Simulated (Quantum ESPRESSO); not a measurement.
# Mn3GaC: orders under biaxial strain

Aim: follow moments and order energies of Mn3GaC with biaxial strain.

Method: PBE; plane waves with GBRV 1.5 PBE potentials, no spin-orbit coupling, in Quantum ESPRESSO 7.5.

**1. The starting structure**

It takes space group Pm-3m (No. 221, cubic). The conventional cell has a = 3.896 Å, b = 3.896 Å, c = 3.896 Å, α = 90.00°, β = 90.00°, γ = 90.00°. Nearest to Mn lie 2 C at 1.95 Å and 8 Mn at 2.75 Å and 4 Ga at 2.75 Å. Nearest to Ga lie 12 Mn at 2.75 Å. Nearest to C lie 6 Mn at 1.95 Å. Farther neighbours are not listed.

Coordinates:

```cif
data_structure
_symmetry_space_group_name_H-M 'P 1'
_symmetry_Int_Tables_number 1
_cell_length_a 3.8960
_cell_length_b 3.8960
_cell_length_c 3.8960
_cell_angle_alpha 90.000
_cell_angle_beta 90.000
_cell_angle_gamma 90.000
_cell_volume 59.14
loop_
_atom_site_label
_atom_site_type_symbol
_atom_site_fract_x
_atom_site_fract_y
_atom_site_fract_z
_atom_site_occupancy
Mn1 Mn 0.00000 0.50000 0.50000 1
Mn2 Mn 0.50000 0.00000 0.50000 1
Mn3 Mn 0.50000 0.50000 0.00000 1
Ga4 Ga 0.00000 0.00000 0.00000 1
C5 C 0.50000 0.50000 0.50000 1
```

The cell comes from the Crystallography Open Database.

**2. Biaxial 0.94, ferro +++**

Lengths in the Cartesian xy plane scale by the factor; z is kept. Atoms keep their fractional places. Seeded atoms are those given a starting moment.

The input, pw.in:

```
&CONTROL
  calculation = 'scf'
  prefix = 'pwscf'
  outdir = './tmp'
  pseudo_dir = './pseudo'
  disk_io = 'nowf'
  tprnfor = .true.
  tstress = .true.
/
&SYSTEM
  ibrav = 0
  celldm(1) = 8
  nat = 5
  ntyp = 3
  ecutwfc = 40
  ecutrho = 280
  nbnd = 50
  occupations = 'smearing'
  smearing = 'mp'
  degauss = 0.00999582
  nspin = 2
  starting_magnetization(1) = 0.2333
  starting_magnetization(2) = 0
  starting_magnetization(3) = 0
/
&ELECTRONS
  conv_thr = 1d-08
  electron_maxstep = 150
  mixing_beta = 0.3
/
ATOMIC_SPECIES
Mn     54.9380 mn_pbe_v1.5.uspp.F.UPF
Ga     69.7230 ga_pbe_v1.4.uspp.F.UPF
C      12.0110 c_pbe_v1.2.uspp.F.UPF
CELL_PARAMETERS alat
   0.8650788253312    0.0000000000000    0.0000000000000
   0.0000000000000    0.8650788253312    0.0000000000000
   0.0000000000000    0.0000000000000    0.9202966226928
ATOMIC_POSITIONS crystal
Mn      0.0000000000    0.5000000000    0.5000000000
Mn      0.5000000000    0.0000000000    0.5000000000
Mn      0.5000000000    0.5000000000    0.0000000000
Ga      0.0000000000    0.0000000000    0.0000000000
C       0.5000000000    0.5000000000    0.5000000000
K_POINTS automatic
8 8 8 0 0 0
```

Started as:

```
> OMP_NUM_THREADS=1 mpirun -n 4 pw.x -nk 4 -in pw.in > pw.out
```

What it wrote:

```text
Program PWSCF v.7.5 starts

     Message from routine setup:
     using ibrav=0 with symmetry is DISCOURAGED, use correct ibrav instead

     K-points division:     npool     =       4
     Subspace diagonalization in iterative solution of the eigenvalue problem:

     bravais-lattice index     =            0
     lattice parameter (alat)  =       8.0000  a.u.
     unit-cell volume          =     352.6218 (a.u.)^3
     number of atoms/cell      =            5
     number of atomic types    =            3
     number of electrons       =        68.00
     number of Kohn-Sham states=           50
     kinetic-energy cutoff     =      40.0000  Ry
     charge density cutoff     =     280.0000  Ry
     scf convergence threshold =      1.0E-08
     mixing beta               =       0.3000
     number of iterations used =            8  plain     mixing
     Exchange-correlation= SLA  PW   PBE  PBE
                           (   1   4   3   4   0   0   0)

     celldm(1)=   8.000000  celldm(2)=   0.000000  celldm(3)=   0.000000
     celldm(4)=   0.000000  celldm(5)=   0.000000  celldm(6)=   0.000000

     crystal axes: (cart. coord. in units of alat)
               a(1) = (   0.865079   0.000000   0.000000 )
               a(2) = (   0.000000   0.865079   0.000000 )
               a(3) = (   0.000000   0.000000   0.920297 )

     reciprocal axes: (cart. coord. in units 2 pi/alat)
               b(1) = (  1.155964  0.000000  0.000000 )
               b(2) = (  0.000000  1.155964  0.000000 )
               b(3) = (  0.000000  0.000000  1.086606 )

     PseudoPot. # 1 for Mn read from file:
     mn_pbe_v1.5.uspp.F.UPF
     Pseudo is Ultrasoft + core correction, Zval = 15.0

     PseudoPot. # 2 for Ga read from file:
     ga_pbe_v1.4.uspp.F.UPF
     Pseudo is Ultrasoft + core correction, Zval = 19.0

     PseudoPot. # 3 for C  read from file:
     c_pbe_v1.2.uspp.F.UPF
     Pseudo is Ultrasoft + core correction, Zval =  4.0

     atomic species   valence    mass     pseudopotential
     Mn               15.00    54.93800     Mn( 1.00)
     Ga               19.00    69.72300     Ga( 1.00)
     C                 4.00    12.01100     C ( 1.00)

     Starting magnetic structure
     atomic species   magnetization
     Mn              0.233
     Ga              0.000
     C               0.000

     16 Sym. Ops., with inversion, found

   Cartesian axes

     site n.     atom                  positions (alat units)
         1        Mn     tau(   1) = (   0.0000000   0.4325394   0.4601483  )
         2        Mn     tau(   2) = (   0.4325394   0.0000000   0.4601483  )
         3        Mn     tau(   3) = (   0.4325394   0.4325394   0.0000000  )
         4        Ga     tau(   4) = (   0.0000000   0.0000000   0.0000000  )
         5        C      tau(   5) = (   0.4325394   0.4325394   0.4601483  )

     number of k points=    75  Methfessel-Paxton smearing, width (Ry)=  0.0100
                       cart. coord. in units 2pi/alat
        k(    1) = (   0.0000000   0.0000000   0.0000000), wk =   0.0019531
        k(    2) = (   0.0000000   0.0000000   0.1358258), wk =   0.0039062
        k(    3) = (   0.0000000   0.0000000   0.2716515), wk =   0.0039062
        k(    4) = (   0.0000000   0.0000000   0.4074773), wk =   0.0039062
        k(    5) = (   0.0000000   0.0000000  -0.5433031), wk =   0.0019531
        [... 70 further k-points ...]

     Dense  grid:    27955 G-vectors     FFT dimensions: (  40,  40,  40)

     Smooth grid:    12077 G-vectors     FFT dimensions: (  27,  27,  30)

     Check: negative core charge=   -0.000057
     Generating pointlists ...
     new r_m :   0.1784 (alat units)  1.4274 (a.u.) for type    1
     new r_m :   0.2523 (alat units)  2.0186 (a.u.) for type    2
     new r_m :   0.1784 (alat units)  1.4274 (a.u.) for type    3

     Initial potential from superposition of free atoms

     starting charge      65.4997, renormalised to      68.0000
     Starting wfcs are   55 randomized atomic wfcs

     Self-consistent Calculation

     iteration #  1     ecut=    40.00 Ry     beta= 0.30
     Davidson diagonalization with overlap
     ethr =  1.00E-02,  avg # of iterations =  3.7

     total energy              =   -1058.55714635 Ry
     estimated scf accuracy    <       9.19593031 Ry

     total magnetization       =     5.25 Bohr mag/cell
     absolute magnetization    =     5.62 Bohr mag/cell

     iteration #  2     ecut=    40.00 Ry     beta= 0.30
     Davidson diagonalization with overlap
     ethr =  1.00E-02,  avg # of iterations =  2.0

     total energy              =   -1060.35170123 Ry
     estimated scf accuracy    <       0.36785100 Ry

     total magnetization       =     6.47 Bohr mag/cell
     absolute magnetization    =     7.12 Bohr mag/cell

     [... further iterations left out ...]

     iteration # 21     ecut=    40.00 Ry     beta= 0.30
     Davidson diagonalization with overlap
     ethr =  8.15E-11,  avg # of iterations =  2.1

     total energy              =   -1060.47658700 Ry
     estimated scf accuracy    <       0.00000002 Ry

     total magnetization       =     4.00 Bohr mag/cell
     absolute magnetization    =     4.44 Bohr mag/cell

     iteration # 22     ecut=    40.00 Ry     beta= 0.30
     Davidson diagonalization with overlap
     ethr =  2.48E-11,  avg # of iterations =  2.3

     Magnetic moment per site  (integrated on atomic sphere of radius R)
     atom   1 (R=0.178)  charge= 11.6910  magn=  1.1240
     atom   2 (R=0.178)  charge= 11.6910  magn=  1.1240
     atom   3 (R=0.178)  charge= 11.6715  magn=  1.2681
     atom   4 (R=0.252)  charge= 17.4067  magn= -0.0613
     atom   5 (R=0.178)  charge=  2.8920  magn= -0.0947

     End of self-consistent calculation

     Number of k-points >= 100: set verbosity='high' to print the bands.

     the Fermi energy is    18.1810 ev

!    total energy              =   -1060.47658703 Ry
     estimated scf accuracy    <          1.8E-09 Ry
     smearing contrib. (-TS)   =      -0.00003455 Ry
     internal energy E=F+TS    =   -1060.47655248 Ry

     The total energy is F=E-TS. E is the sum of the following terms:
     one-electron contribution =    -546.94392551 Ry
     hartree contribution      =     315.46400045 Ry
     xc contribution           =    -132.23067318 Ry
     ewald contribution        =    -696.76595424 Ry

     total magnetization       =     4.00 Bohr mag/cell
     absolute magnetization    =     4.44 Bohr mag/cell

     convergence has been achieved in  22 iterations

     Forces acting on atoms (cartesian axes, Ry/au):

     atom    1 type  1   force =     0.00000000    0.00000000    0.00000000
     atom    2 type  1   force =     0.00000000    0.00000000    0.00000000
     atom    3 type  1   force =     0.00000000    0.00000000    0.00000000
     atom    4 type  2   force =     0.00000000    0.00000000    0.00000000
     atom    5 type  3   force =     0.00000000    0.00000000    0.00000000

     Total force =     0.000000     Total SCF correction =     0.000000

     Computing stress (Cartesian axis) and pressure

          total   stress  (Ry/bohr**3)                   (kbar)     P=      145.13
   0.00154979   0.00000000   0.00000000          227.98        0.00        0.00
   0.00000000   0.00154979   0.00000000            0.00      227.98        0.00
   0.00000000   0.00000000  -0.00013987            0.00        0.00      -20.58

=------------------------------------------------------------------------------=
   JOB DONE.
=------------------------------------------------------------------------------=
```

It took 1.7 min on 4 MPI ranks of Arm Neoverse V1, shared host; peak memory 0.51 GiB; 7 min of CPU time.

Spin moment in the atom's sphere by atom:

```
atom  spin moment in the atom's sphere (μB)
 Mn1                                   1.12
 Mn2                                   1.12
 Mn3                                   1.27
 Ga4                                  -0.06
  C5                                  -0.09
```

This step gave:

```yaml
smearing_term_ts: 4.70e-4 eV
pressure: 14.51 GPa
magnetization: 3.999 μB
absolute_magnetization: 4.439 μB
final_state: ferromagnetic
```

**3. Biaxial 0.94, ferri ++-**

pw.in, as its differences from that of step 2:

```diff
@@ -13,6 +13,6 @@
   nat = 5
-  ntyp = 3
+  ntyp = 4
   ecutwfc = 40
   ecutrho = 280
-  nbnd = 50
+  nbnd = 46
   occupations = 'smearing'
@@ -22,4 +22,5 @@
   starting_magnetization(1) = 0.2333
-  starting_magnetization(2) = 0
+  starting_magnetization(2) = -0.2333
   starting_magnetization(3) = 0
+  starting_magnetization(4) = 0
 /
@@ -31,3 +32,4 @@
 ATOMIC_SPECIES
-Mn     54.9380 mn_pbe_v1.5.uspp.F.UPF
+Mn1    54.9380 mn_pbe_v1.5.uspp.F.UPF
+Mn2    54.9380 mn_pbe_v1.5.uspp.F.UPF
 Ga     69.7230 ga_pbe_v1.4.uspp.F.UPF
@@ -39,5 +41,5 @@
 ATOMIC_POSITIONS crystal
-Mn      0.0000000000    0.5000000000    0.5000000000
-Mn      0.5000000000    0.0000000000    0.5000000000
-Mn      0.5000000000    0.5000000000    0.0000000000
+Mn1     0.0000000000    0.5000000000    0.5000000000
+Mn1     0.5000000000    0.0000000000    0.5000000000
+Mn2     0.5000000000    0.5000000000    0.0000000000
 Ga      0.0000000000    0.0000000000    0.0000000000
```

What it wrote:

```text
     [... lines left out ...]
Program PWSCF v.7.5 starts
     [... lines left out ...]
     number of atoms/cell      =            5
     [... lines left out ...]
     number of electrons       =        68.00
     number of Kohn-Sham states=           46
     kinetic-energy cutoff     =      40.0000  Ry
     charge density cutoff     =     280.0000  Ry
     scf convergence threshold =      1.0E-08
     [... lines left out ...]
     16 Sym. Ops., with inversion, found
     [... lines left out ...]
     number of k points=    75  Methfessel-Paxton smearing, width (Ry)=  0.0100
     [... lines left out ...]
     iteration # 18     ecut=    40.00 Ry     beta= 0.30
     [... lines left out ...]
     Magnetic moment per site  (integrated on atomic sphere of radius R)
     atom   1 (R=0.178)  charge= 11.6893  magn=  1.1376
     atom   2 (R=0.178)  charge= 11.6893  magn=  1.1376
     atom   3 (R=0.190)  charge= 12.0386  magn= -1.7339
     atom   4 (R=0.252)  charge= 17.4168  magn= -0.0182
     atom   5 (R=0.178)  charge=  2.8944  magn= -0.0235
     [... lines left out ...]
     the Fermi energy is    18.1985 ev
!    total energy              =   -1060.46650101 Ry
     estimated scf accuracy    <          2.8E-09 Ry
     smearing contrib. (-TS)   =       0.00011038 Ry
     [... lines left out ...]
     total magnetization       =     0.67 Bohr mag/cell
     absolute magnetization    =     4.99 Bohr mag/cell
     convergence has been achieved in  18 iterations
     [... lines left out ...]
     Total force =     0.000000     Total SCF correction =     0.000000
     [... lines left out ...]
          total   stress  (Ry/bohr**3)                   (kbar)     P=      174.39
     [... lines left out ...]
```

Wall time 81 s (4 MPI ranks); peak memory 0.51 GiB; 5.4 min of CPU time.

Spin moment in the atom's sphere by atom:

| atom | spin moment in the atom's sphere (μB) |
| --- | --- |
| Mn1 | 1.14 |
| Mn2 | 1.14 |
| Mn3 | -1.73 |
| Ga4 | -0.02 |
| C5 | -0.02 |

Numbers from this step:

- smearing term TS: -0.001502 eV
- pressure: 17.44 GPa
- magnetization: 0.673 μB
- absolute magnetization: 4.99 μB
- final state: ferrimagnetic

**4. Biaxial 0.94, no spin polarisation**

The input, pw.in:

```
&CONTROL
  calculation = 'scf'
  prefix = 'pwscf'
  outdir = './tmp'
  pseudo_dir = './pseudo'
  disk_io = 'nowf'
  tprnfor = .true.
  tstress = .true.
/
&SYSTEM
  ibrav = 0
  celldm(1) = 8
  nat = 5
  ntyp = 3
  ecutwfc = 40
  ecutrho = 280
  nbnd = 44
  occupations = 'smearing'
  smearing = 'mp'
  degauss = 0.00999582
/
&ELECTRONS
  conv_thr = 1d-08
  electron_maxstep = 150
  mixing_beta = 0.3
/
ATOMIC_SPECIES
Mn     54.9380 mn_pbe_v1.5.uspp.F.UPF
Ga     69.7230 ga_pbe_v1.4.uspp.F.UPF
C      12.0110 c_pbe_v1.2.uspp.F.UPF
CELL_PARAMETERS alat
   0.8650788253312    0.0000000000000    0.0000000000000
   0.0000000000000    0.8650788253312    0.0000000000000
   0.0000000000000    0.0000000000000    0.9202966226928
ATOMIC_POSITIONS crystal
Mn      0.0000000000    0.5000000000    0.5000000000
Mn      0.5000000000    0.0000000000    0.5000000000
Mn      0.5000000000    0.5000000000    0.0000000000
Ga      0.0000000000    0.0000000000    0.0000000000
C       0.5000000000    0.5000000000    0.5000000000
K_POINTS automatic
8 8 8 0 0 0
```

What it wrote:

```text
     [... lines left out ...]
Program PWSCF v.7.5 starts
     [... lines left out ...]
     number of atoms/cell      =            5
     [... lines left out ...]
     number of electrons       =        68.00
     number of Kohn-Sham states=           44
     kinetic-energy cutoff     =      40.0000  Ry
     charge density cutoff     =     280.0000  Ry
     scf convergence threshold =      1.0E-08
     [... lines left out ...]
     16 Sym. Ops., with inversion, found
     [... lines left out ...]
     number of k points=    75  Methfessel-Paxton smearing, width (Ry)=  0.0100
     [... lines left out ...]
     iteration # 13     ecut=    40.00 Ry     beta= 0.30
     [... lines left out ...]
     the Fermi energy is    18.1015 ev
!    total energy              =   -1060.44394816 Ry
     estimated scf accuracy    <          2.4E-09 Ry
     smearing contrib. (-TS)   =      -0.00034751 Ry
     [... lines left out ...]
     convergence has been achieved in  13 iterations
     [... lines left out ...]
     Total force =     0.000000     Total SCF correction =     0.000000
     [... lines left out ...]
          total   stress  (Ry/bohr**3)                   (kbar)     P=       90.19
     [... lines left out ...]
```

It took 29 s on 4 MPI ranks; peak memory 0.39 GiB.

Numbers from this step:

```
smearing term TS : 0.004728 eV
pressure         : 9.019 GPa
final state      : non-magnetic (no spin polarisation)
```

**5. Biaxial 1.06, ferro +++**

pw.in, as its differences from that of step 4:

```diff
@@ -16,3 +16,3 @@
   ecutrho = 280
-  nbnd = 44
+  nbnd = 50
   occupations = 'smearing'
@@ -20,2 +20,6 @@
   degauss = 0.00999582
+  nspin = 2
+  starting_magnetization(1) = 0.2333
+  starting_magnetization(2) = 0
+  starting_magnetization(3) = 0
 /
@@ -31,4 +35,4 @@
 CELL_PARAMETERS alat
-   0.8650788253312    0.0000000000000    0.0000000000000
-   0.0000000000000    0.8650788253312    0.0000000000000
+   0.9755144200543    0.0000000000000    0.0000000000000
+   0.0000000000000    0.9755144200543    0.0000000000000
    0.0000000000000    0.0000000000000    0.9202966226928
```

What it wrote:

```text
     [... lines left out ...]
Program PWSCF v.7.5 starts
     [... lines left out ...]
     number of atoms/cell      =            5
     [... lines left out ...]
     number of electrons       =        68.00
     number of Kohn-Sham states=           50
     kinetic-energy cutoff     =      40.0000  Ry
     charge density cutoff     =     280.0000  Ry
     scf convergence threshold =      1.0E-08
     [... lines left out ...]
     16 Sym. Ops., with inversion, found
     [... lines left out ...]
     number of k points=    75  Methfessel-Paxton smearing, width (Ry)=  0.0100
     [... lines left out ...]
     iteration # 19     ecut=    40.00 Ry     beta= 0.30
     [... lines left out ...]
     Magnetic moment per site  (integrated on atomic sphere of radius R)
     atom   1 (R=0.190)  charge= 11.9911  magn=  2.6381
     atom   2 (R=0.190)  charge= 11.9911  magn=  2.6381
     atom   3 (R=0.190)  charge= 12.0029  magn=  2.1076
     atom   4 (R=0.277)  charge= 17.6870  magn= -0.1681
     atom   5 (R=0.190)  charge=  2.9543  magn= -0.2019
     [... lines left out ...]
     the Fermi energy is    14.0079 ev
!    total energy              =   -1060.44885809 Ry
     estimated scf accuracy    <          6.1E-09 Ry
     smearing contrib. (-TS)   =       0.00015935 Ry
     [... lines left out ...]
     total magnetization       =     8.12 Bohr mag/cell
     absolute magnetization    =     9.15 Bohr mag/cell
     convergence has been achieved in  19 iterations
     [... lines left out ...]
     Total force =     0.000000     Total SCF correction =     0.000000
     [... lines left out ...]
          total   stress  (Ry/bohr**3)                   (kbar)     P=     -142.99
     [... lines left out ...]
```

Wall time 97 s (4 MPI ranks); peak memory 0.61 GiB.

This step gave:

```yaml
smearing_term_ts: -0.002168 eV
pressure: -14.30 GPa
magnetization: 8.125 μB
absolute_magnetization: 9.147 μB
final_state: ferromagnetic
largest_moment: 2.638 μB
```

(Continued in part 2 of 2.)

[Logs and program files are shortened in this print: banners, set-up blocks, solver, clock and traceback lines can be left out without a mark of their own.]

[Logs are printed without paths, hosts, clocks, repeated set-up lines and the standing remarks that a program may print on its own settings, such as how far it seeks lower states.]

[Hosts, paths, dates, database ids (printed as entryN), source tags and the programs' standing remarks are cut or masked in the printed files.]

[Where a cell is said to come from a database of computed structures, the database is the Materials Project.]
